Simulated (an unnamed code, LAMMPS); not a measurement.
**Li+ TFSI- in diglyme and gamma-butyrolactone at 350 K (98 atoms) in motion**

Wanted: a short trajectory of Li+ TFSI- in diglyme and gamma-butyrolactone at 350 K (98 atoms) with its pair distributions.

Method: Kohn-Sham DFT, PBE+D3(BJ), PAW (set soft_2), plane waves, in the unnamed code.

## (1) Starting point

The cell holds 98 atoms: 26 C, 16 O, 46 H, 1 N, 2 S, 6 F and 1 Li. Its edges and angles: a = 10.341 Å, b = 10.341 Å, c = 10.341 Å, α = 90.0°, β = 90.0°, γ = 90.0°. 2 diglyme, 3 gamma-butyrolactone, 1 Li+, 1 TFSI- placed at random, at 1.22 g/cm³; overlaps pushed apart, then 10 ps at 550 K with Joung-Cheatham ions (J. Phys. Chem. B 112, 9020 (2008)); MMFF94 bonds, angles, torsions, charges and radii (Halgren, J. Comput. Chem. 17, 490 (1996)) in harmonic and 12-6 forms; charges of ions scaled by 0.8. Snapshot after 30 ps at 350 K and fixed volume.

What the set-up can't give: The network of contacts between molecules at the start is that of the classical potential that made the cell. The density was typed from a rule of thumb and may lie off the real one at this temperature. The Brillouin zone is sampled at Γ only, in a cell whose shortest periodic width is 10 Å.

## (2) How the cell was made

A classical potential supplies the starting structure, since it reaches far longer times than DFT.

This step: classical MD, Joung-Cheatham ions (J. Phys. Chem. B 112, 9020 (2008)); MMFF94 bonds, angles, torsions, charges and radii (Halgren, J. Comput. Chem. 17, 490 (1996)) in harmonic and 12-6 forms; charges of ions scaled by 0.8 (LAMMPS 22 Jul 2025 - Update 4).

File in.lmp:

```
# Li+ TFSI- in diglyme and gamma-butyrolactone
units real
atom_style full
boundary p p p
bond_style harmonic
angle_style harmonic
dihedral_style opls
improper_style harmonic
special_bonds lj 0 0 0.5 coul 0 0 0.75
read_data data.lmp
neigh_modify delay 0 every 1 check yes one 4000
comm_modify cutoff 12.0
timestep 0.5
thermo_style custom step time temp pe press density
thermo_modify norm yes
# push overlapping molecules apart
pair_style soft 2.6
pair_coeff * * 0.0
variable a equal ramp(1,60)
fix ad all adapt 1 pair soft a * * v_a
velocity all create 550 8887 mom yes dist gaussian
fix lim all nve/limit 0.03
fix lan all langevin 550 550 50 8888 zero yes
thermo 1000
run 3000 post no
unfix ad
pair_style lj/cut/coul/long 9.0
pair_modify mix arithmetic tail yes
pair_coeff 1 1 0.0678 3.3680   # C
pair_coeff 2 2 0.0763 3.0430   # O
pair_coeff 3 3 0.0216 2.5400   # H
pair_coeff 4 4 0.0721 3.5530   # N
pair_coeff 5 5 0.2681 3.4180   # S
pair_coeff 6 6 0.0763 3.0960   # O
# [... 22 lines left out ...]
compute msd all msd com yes
thermo 7500
fix md all nvt temp 350 350 100
run 30000 post no
print "== T350: mean square displacement over the hold $(c_msd[4]:%.2f) A^2"
unfix md
uncompute msd
write_dump all custom T350.dump id type xs ys zs modify sort id
```

The run is started by

```bash
lmp -in in.lmp -log none -nocite
```

Numbers of over 12 decimals in the logs are rounded to 6 here.

Output:

```text
LAMMPS (22 Jul 2025 - Update 4)
Reading data file ...
  orthogonal box = (0 0 0) to (10.34062 10.34062 10.34062)
  98 atoms
  orthogonal box = (0 0 0) to (10.34062 10.34062 10.34062)
  94 bonds
  169 angles
  180 dihedrals
  3 impropers
WARNING: Bond/angle/dihedral extent > half of periodic box length
   Step          Time           Temp          PotEng         Press         Density
         0   0              550            0.67189317    -4111.6319      1.2219999
      1000   500            560.99661      2.1322362      18628.245      1.2219999
      2000   1000           539.30081      2.2823545      23990.947      1.2219999
      3000   1500           514.53178      2.0265987      21947.952      1.2219999
WARNING: Bond/angle/dihedral extent > half of periodic box length
PPPM initialization ...
  G vector (1/distance) = 0.29406457
  grid = 6 6 6
[... 31 lines left out ...]
WARNING: Bond/angle/dihedral extent > half of periodic box length
   Step          Time           Temp          PotEng         Press         Density
[... 4 lines left out ...]
WARNING: Bond/angle/dihedral extent > half of periodic box length
WARNING: Bond/angle/dihedral extent > half of periodic box length
   Step          Time           Temp          PotEng         Press         Density
[... 2 lines left out ...]
     30000   29000          321.17984      0.72647947     6367.9377      1.2219999
     37500   36500          332.2012       0.91465276     3991.8924      1.2219999
     45000   44000          357.07953      0.70244349    -1571.001       1.2219999
     47000   46000          385.46551      0.62713311    -5352.7188      1.2219999
WARNING: Bond/angle/dihedral extent > half of periodic box length
== T350: mean square displacement over the hold 7.98 A^2
```

The input also reads data.lmp (atoms, bonds and types; not printed here).

## (3) Single point at the start

The forces at the start show how far the geometry lies from a minimum of this functional.

File input.yaml:

```yaml
crystal:
  lattice:
    - [10.34062, 0.0, 0.0]
    - [0.0, 10.34062, 0.0]
    - [0.0, 0.0, 10.34062]
  atoms:
    - { symbol: C, position: [0.4607, 0.69555, 0.08086] }
    - { symbol: O, position: [0.40181, 0.56987, 0.07465] }
    - { symbol: C, position: [0.43558, 0.50669, 0.9593] }
    - { symbol: C, position: [0.34217, 0.3984, 0.9284] }
    - { symbol: O, position: [0.40206, 0.33149, 0.82208] }
    - { symbol: C, position: [0.32279, 0.23568, 0.76484] }
    - { symbol: C, position: [0.35559, 0.10278, 0.81229] }
    - { symbol: O, position: [0.4835, 0.07398, 0.76056] }
    - { symbol: C, position: [0.53, 0.95888, 0.82334] }
    - { symbol: H, position: [0.56687, 0.6922, 0.08156] }
    - { symbol: H, position: [0.41658, 0.75728, 0.00728] }
    - { symbol: H, position: [0.43662, 0.74307, 0.17205] }
    - { symbol: H, position: [0.53303, 0.46158, 0.9709] }
    - { symbol: H, position: [0.42631, 0.57617, 0.87834] }
    - { symbol: H, position: [0.32786, 0.3411, 0.01248] }
    - { symbol: H, position: [0.25085, 0.43763, 0.89298] }
    - { symbol: H, position: [0.34608, 0.24798, 0.66228] }
    - { symbol: H, position: [0.22028, 0.25522, 0.77717] }
    - { symbol: H, position: [0.3606, 0.0997, 0.92298] }
    - { symbol: H, position: [0.28281, 0.03099, 0.7761] }
    - { symbol: H, position: [0.46438, 0.88199, 0.79433] }
    - { symbol: H, position: [0.52391, 0.96494, 0.93147] }
    - { symbol: H, position: [0.62847, 0.9362, 0.80029] }
    - { symbol: C, position: [0.08567, 0.77916, 0.52555] }
    - { symbol: O, position: [0.15384, 0.66239, 0.56097] }
    - { symbol: C, position: [0.28064, 0.66517, 0.51126] }
    - { symbol: C, position: [0.27787, 0.60168, 0.37949] }
    - { symbol: O, position: [0.20059, 0.4867, 0.3883] }
    - { symbol: C, position: [0.26726, 0.38818, 0.30872] }
    - { symbol: C, position: [0.18563, 0.26114, 0.30155] }
    - { symbol: O, position: [0.19355, 0.19577, 0.42426] }
    - { symbol: C, position: [0.07016, 0.14457, 0.46341] }
    - { symbol: H, position: [0.98711, 0.7817, 0.57297] }
    - { symbol: H, position: [0.06646, 0.79094, 0.42054] }
    - { symbol: H, position: [0.14387, 0.85833, 0.56447] }
    - { symbol: H, position: [0.34011, 0.61087, 0.5784] }
    - { symbol: H, position: [0.31713, 0.76323, 0.49598] }
    - { symbol: H, position: [0.37949, 0.58166, 0.34706] }
    - { symbol: H, position: [0.22319, 0.65645, 0.31041] }
    - { symbol: H, position: [0.27872, 0.42934, 0.20958] }
    - { symbol: H, position: [0.3619, 0.36039, 0.35468] }
    - { symbol: H, position: [0.22606, 0.20408, 0.22209] }
    - { symbol: H, position: [0.09222, 0.29102, 0.27882] }
    - { symbol: H, position: [0.03398, 0.07421, 0.39625] }
    - { symbol: H, position: [0.01263, 0.23038, 0.46583] }
    - { symbol: H, position: [0.05791, 0.09042, 0.55311] }
    - { symbol: "N", position: [0.70464, 0.50653, 0.32591] }
    - { symbol: S, position: [0.69309, 0.64984, 0.3781] }
    - { symbol: O, position: [0.80076, 0.73359, 0.3557] }
    - { symbol: O, position: [0.56235, 0.69542, 0.36689] }
    - { symbol: C, position: [0.70114, 0.62402, 0.55291] }
    - { symbol: F, position: [0.65978, 0.72781, 0.62232] }
    - { symbol: F, position: [0.61595, 0.51982, 0.59041] }
    - { symbol: F, position: [0.81837, 0.58812, 0.59652] }
    - { symbol: S, position: [0.84329, 0.45654, 0.3126] }
    - { symbol: O, position: [0.8406, 0.32188, 0.27096] }
    - { symbol: O, position: [0.93475, 0.49038, 0.41734] }
    - { symbol: C, position: [0.90904, 0.53629, 0.16963] }
    - { symbol: F, position: [0.80961, 0.57269, 0.0946] }
    - { symbol: F, position: [0.98306, 0.63866, 0.19501] }
    - { symbol: F, position: [0.97797, 0.45304, 0.08991] }
    - { symbol: O, position: [0.74417, 0.8922, 0.01879] }
    - { symbol: C, position: [0.86371, 0.89095, 0.02359] }
    - { symbol: C, position: [0.95086, 0.92681, 0.13886] }
    - { symbol: C, position: [0.06504, 0.97498, 0.06131] }
    - { symbol: C, position: [0.07292, 0.88388, 0.94806] }
    - { symbol: O, position: [0.93969, 0.86772, 0.91688] }
    - { symbol: H, position: [0.98078, 0.8353, 0.1886] }
    - { symbol: H, position: [0.90596, 0.99269, 0.20782] }
    - { symbol: H, position: [0.15784, 0.97858, 0.11151] }
    - { symbol: H, position: [0.05771, 0.07542, 0.03716] }
    - { symbol: H, position: [0.11394, 0.78197, 0.96404] }
    - { symbol: H, position: [0.12748, 0.93518, 0.87347] }
    - { symbol: O, position: [0.2592, 0.91541, 0.3146] }
    - { symbol: C, position: [0.36498, 0.96715, 0.29729] }
    - { symbol: C, position: [0.44895, 0.02074, 0.39687] }
    - { symbol: C, position: [0.574, 0.02772, 0.31508] }
    - { symbol: C, position: [0.5269, 0.06932, 0.18983] }
    [... 14 atom lines left out ...]
    - { symbol: H, position: [0.93774, 0.30514, 0.91519] }
    - { symbol: H, position: [0.6801, 0.38895, 0.79915] }
    - { symbol: H, position: [0.70674, 0.28945, 0.92742] }
    - { symbol: H, position: [0.67832, 0.1651, 0.68098] }
    - { symbol: H, position: [0.81486, 0.1214, 0.79186] }
    - { symbol: Li, position: [0.07787, 0.48248, 0.52473] }
kpoints:
  mp_grid: { grid: [1, 1, 1] }
hamiltonian:
  xc: pbe
  dispersion: d3bj
scf:
  occupations: { method: gaussian, width: 0.05 }
output:
  forces: true
  stress: true
```

The run is started by

```bash
dft run input.yaml --threads 4 --pin off --max-ram 8192MiB --backend cpu --events-out ev --progress --plain --runs-dir out
```

Output:

```text
Engine: dft, aarch64-unknown-linux-gnu
Pseudopotentials: kind: paw
Pseudopotential: C, paw, valence charge 4, recommended cutoff 420 eV (normal), C.paw
Pseudopotential: O, paw, valence charge 6, recommended cutoff 420 eV (normal), O.paw
Pseudopotential: H, paw, valence charge 1, recommended cutoff 420 eV (normal), H.paw
Pseudopotential: N, paw, valence charge 5, recommended cutoff 420 eV (normal), N.paw
Pseudopotential: S, paw, valence charge 6, recommended cutoff 420 eV (normal), S.paw
Pseudopotential: F, paw, valence charge 7, recommended cutoff 420 eV (normal), F.paw
Pseudopotential: Li, paw, valence charge 3, recommended cutoff 420 eV (normal), Li.paw
Functional definition: PBE
  parameter kappa = 0.804
  parameter beta = 0.066725
  exchange = pbe_x(kappa = kappa, mu = beta*pi^2/3)
  correlation = pbe_c(beta = beta)
Crystal: 98 atoms, lattice volume = 1105.706 Å³
Basis set: ecut = 420 eV, 21631 PW (Γ), exchange–correlation on 144×144×144 points (8 copies of the dense FFT grid, shifted against one another)
Bands: 252, of which v1, the nominal top of the filled ones, is band 154 counted from 1 (153 counted from 0)
Symmetry: 1 space group operations
Space group: P1 (ITA 1), of the structure as read, at distance tolerance 1.0e-4 Å
k-points: 1
Non-local potential: C, projectors of the file, l = 0: 2, l = 1: 2, l = 2: 1
Non-local potential: O, projectors of the file, l = 0: 2, l = 1: 2, l = 2: 1
Non-local potential: H, projectors of the file, l = 0: 2, l = 1: 1
Non-local potential: N, projectors of the file, l = 0: 2, l = 1: 2, l = 2: 1
Non-local potential: S, projectors of the file, l = 0: 2, l = 1: 2, l = 2: 2
Non-local potential: F, projectors of the file, l = 0: 2, l = 1: 2, l = 2: 1
Non-local potential: Li, projectors of the file, l = 0: 3, l = 1: 2, l = 2: 1
PAW form: soft (Blöchl's): semilocal exchange-correlation on the pseudo side does not see the compensation charge
PAW one-centre angular grid: C, 110 points (default); XC on 64 Gauss nodes
PAW one-centre angular grid: O, 110 points (default); XC on 64 Gauss nodes
PAW one-centre angular grid: H, 110 points (default); XC on 64 Gauss nodes
PAW one-centre angular grid: N, 110 points (default); XC on 64 Gauss nodes
PAW one-centre angular grid: S, 110 points (default); XC on 64 Gauss nodes
PAW one-centre angular grid: F, 110 points (default); XC on 64 Gauss nodes
PAW one-centre angular grid: Li, 110 points (default); XC on 64 Gauss nodes
Initial density: superposition of atomic densities (neutral atoms: chi_scale 0, normalization atom), corrected by the library's trained network
Initial wavefunctions: pseudopotential atomic-orbital guess
Functional: x = pbe(κ = 0.804, μ = 0.219515), c = pbe(β = 0.066725)
SCF iter   1: F=—  HF=-23571.221928 eV  |F-HF|=—  |Δ(HF+E_count)|=         —  Δρ=5.99e-3  dr2=5.14e-1  ethr=1.77e-3  ⟨swp⟩=6.0  Hψ=1109  notcnv=0  defer=79
preconditioner: auto → Resta (q_TF=auto, 2.205 Å⁻¹)  ε∞=2.4  [insulator: Δε(μ)=4.287 eV  Ē_g=15.971 eV  σ=0.050 eV  W_gap=1.00  n_scr=202 (ndim 8)  ℏωp=19.1 eV  f_vac=0.290  D(μ)=0.00/eV (n_scr^D=0)  ε∞_Penn≈2.4]
SCF iter   2: F=—  HF=-23571.105771 eV  |F-HF|=—  |Δ(HF+E_count)|=   1.16e-1  Δρ=3.31e-3  dr2=1.22e-1  ethr=1.67e-4  ⟨swp⟩=2.0  Hψ=427  notcnv=0  defer=94
SCF iter   3: F=—  HF=-23571.093206 eV  |F-HF|=—  |Δ(HF+E_count)|=   1.26e-2  Δρ=1.65e-3  dr2=4.47e-2  ethr=3.95e-5  ⟨swp⟩=2.0  Hψ=304  notcnv=0  defer=21
automatic band count: iteration 3 solves 179 bands in place of 252: the levels show a gap, and the empty bands left out lie too high to hold charge; the band table lists the bands solved (type scf.n_extra_bands for more)
SCF iter   4: F=—  HF=-23571.085132 eV  |F-HF|=—  |Δ(HF+E_count)|=   8.07e-3  Δρ=7.54e-4  dr2=7.59e-3  ethr=1.45e-5  ⟨swp⟩=2.0  Hψ=306  notcnv=0  defer=21
SCF iter   5: F=—  HF=-23571.083620 eV  |F-HF|=—  |Δ(HF+E_count)|=   1.51e-3  Δρ=3.71e-4  dr2=1.53e-3  ethr=2.46e-6  ⟨swp⟩=2.0  Hψ=350  notcnv=0  defer=21
SCF iter   6: F=—  HF=-23571.083340 eV  |F-HF|=—  |Δ(HF+E_count)|=   2.80e-4  Δρ=1.16e-4  dr2=1.51e-4  ethr=4.97e-7  ⟨swp⟩=2.0  Hψ=302  notcnv=0  defer=21
SCF iter   7: F=—  HF=-23571.083346 eV  |F-HF|=—  |Δ(HF+E_count)|=   5.98e-6  Δρ=5.38e-5  dr2=2.87e-5  ethr=4.89e-8  ⟨swp⟩=2.0  Hψ=303  notcnv=0  defer=21
SCF iter   8: F=—  HF=-23571.084485 eV  |F-HF|=—  |Δ(HF+E_count)|=   1.14e-3  Δρ=2.10e-5  dr2=4.31e-6  ethr=9.32e-9  ⟨swp⟩=3.0  Hψ=309  notcnv=0  defer=21
SCF iter   9: F=—  HF=-23571.084485 eV  |F-HF|=—  |Δ(HF+E_count)|=   2.05e-7  Δρ=6.95e-6  dr2=5.08e-7  ethr=1.40e-9  ⟨swp⟩=2.0  Hψ=304  notcnv=0  defer=21
SCF iter  10: F=-23571.084485 eV  HF=-23571.084485 eV  |F-HF|=2.55e-8  |Δ(HF+E_count)|=   4.25e-8  Δρ=2.62e-6  dr2=7.43e-8  ethr=3.25e-11  ⟨swp⟩=4.0  Hψ=634  notcnv=0
SCF 1 converged in 10 iterations: F = -23571.084485 eV  dr2 = 7.43e-8
  greatest PAW one-centre occupation: 1.000 electrons in one spin orbital (limit 2), on the Li atom at site 97 (counted from 0), in its partial waves of l = 0
SCF converged after 10 iterations
Free energy (F): -23571.084485 eV
Harris-Foulkes:  -23571.084485 eV  (|F-HF|=2.55e-8)
Internal energy: -23571.084485 eV  (E = F + TS)
E sigma→0 (E₀):  -23571.084485 eV
Fermi energy:    1.442317 eV
--- Per-component energies (eV) ---
  E_band       = -2742.887685
  E_kinetic    = 7434.430955
  E_local      = -29011.644804  (includes V_loc(G=0)·N_el)
  E_nonlocal   = 2055.711378
  E_hartree    = 11226.897452
  E_xc         = -3578.644963
  E_vxc        = -4453.678149  (∫ρ·V_xc dr)
  E_paw        = -7692.043459  (= ΣΔE_a)
  E_vpaw       = -1221.495925  (= ΣTr[D̂ρ^β])
  E_aug_tail   = -0.011082  (compensation charges beyond the density's cutoff)
  E_ewald      = -4000.841119
  E_disp       = -4.938844  (pairwise vdW)
  E_smearing   = -0.000000  (= −TS)
  E_closure    = -0.000000  (closes the sum)
  Σ components = -23571.084485   (vs F -23571.084485, Δ=0.00e0)
--- Forces (eV/Å), atoms counted from 1 ---
  atom   1  C     -0.50394583    -0.07198790     0.57647896
  atom   2  O     -0.06686003     0.51827661     0.61635485
  atom   3  C      0.09726539    -0.03227698    -0.15531109
  atom   4  C      0.65033892     0.64412728    -1.42610437
  atom   5  O     -0.13839552     0.36322323     0.96173899
  atom   6  C      0.38776073     0.32669155    -0.35480360
  atom   7  C      0.96788227    -0.19418921     0.19373643
  atom   8  O     -0.40654680    -0.35086246     0.94191378
  atom   9  C     -1.15852028     0.40408961     0.71612424
  atom  10  H      0.04030457    -0.05310900    -0.58405620
  atom  11  H      0.40795015     0.13368437    -0.52317764
  atom  12  H     -0.29647003    -0.40295482     0.21966681
  atom  13  H     -0.14582163     0.47351069    -0.45386897
  atom  14  H      0.69371562    -0.11437324    -0.04696007
[...]
atom  97  H     -0.87485571     0.67962907    -0.89440231
  atom  98  Li     0.31878997     0.28086982    -0.10162446
  max |Σ_I F_I| component: 1.41e-4 eV/Å
--- Stress (GPa, compression-positive) ---
        1.640351      -0.121235       0.032510
       -0.121233       0.502489       0.117485
        0.032509       0.117486       0.675761
  P = ⅓ Tr σ = 0.9395 GPa (9.395 kbar)
```

Elapsed: 6.1 s, on 4 threads of Arm Neoverse V2, shared host; peak memory 1.2 GiB; 21 s of CPU time.

The run gave:

```yaml
free_energy: -23571.0845 eV
free_energy_per_atom: -240.5213 eV/atom
scf_cycles: 10
pressure: 0.9395 GPa
r_m_s_force_component: 0.8644 eV/Å
longest_force: 4.187 eV/Å
fermi_energy: 1.442 eV
```

The r.m.s. force component of 0.86 eV/Å and the pressure of 0.94 GPa set the starting point.

Neighbours are counted within 1.34 Å (H-C), 1.85 Å (C-C), 1.73 Å (C-O), 1.62 Å (C-F), 2.21 Å (C-S), 1.88 Å (O-S), 2.48 Å (O-Li), 1.98 Å (S-N).

Length of the force by element and coordination:

| element | coordination | atoms | mean length of the force (eV/Å) | spread | least | most |
| --- | --- | --- | --- | --- | --- | --- |
| C | all | 26 | 1.72 | 0.998 | 0.186 | 3.75 |
| C | 3 | 3 | 2.57 | 0.498 | 1.88 | 3.01 |
| C | 4 | 23 | 1.61 | 0.993 | 0.186 | 3.75 |
| F | all | 6 | 1.01 | 0.466 | 0.474 | 1.87 |
| H | all | 46 | 0.905 | 0.430 | 0.164 | 2.24 |
| Li | all | 1 | 0.437 | 0 | 0.437 | 0.437 |
| N | all | 1 | 1.66 | 0 | 1.66 | 1.66 |
| O | all | 16 | 1.42 | 0.591 | 0.569 | 2.62 |
| O | 1 | 5 | 1.25 | 0.543 | 0.569 | 2.09 |
| O | 2 | 9 | 1.38 | 0.528 | 0.673 | 2.20 |
| O | 3 | 2 | 2.06 | 0.553 | 1.51 | 2.62 |
| S | all | 2 | 3.17 | 1.02 | 2.15 | 4.19 |

(Part 1 of 3 ends here.)

[Logs are printed without paths, hosts, clocks, repeated set-up lines and the standing remarks that a program may print on its own settings, such as how far it seeks lower states.]

[Hosts, paths, dates, database ids (printed as entryN), source tags and the programs' standing remarks are cut or masked in the printed files.]

[The MMFF94 radii named for the starting cell were scaled by 0.96; in molecules described by MMFF94, hydrogen bound to N, O or S took a small fixed 12-6 site in their place.]
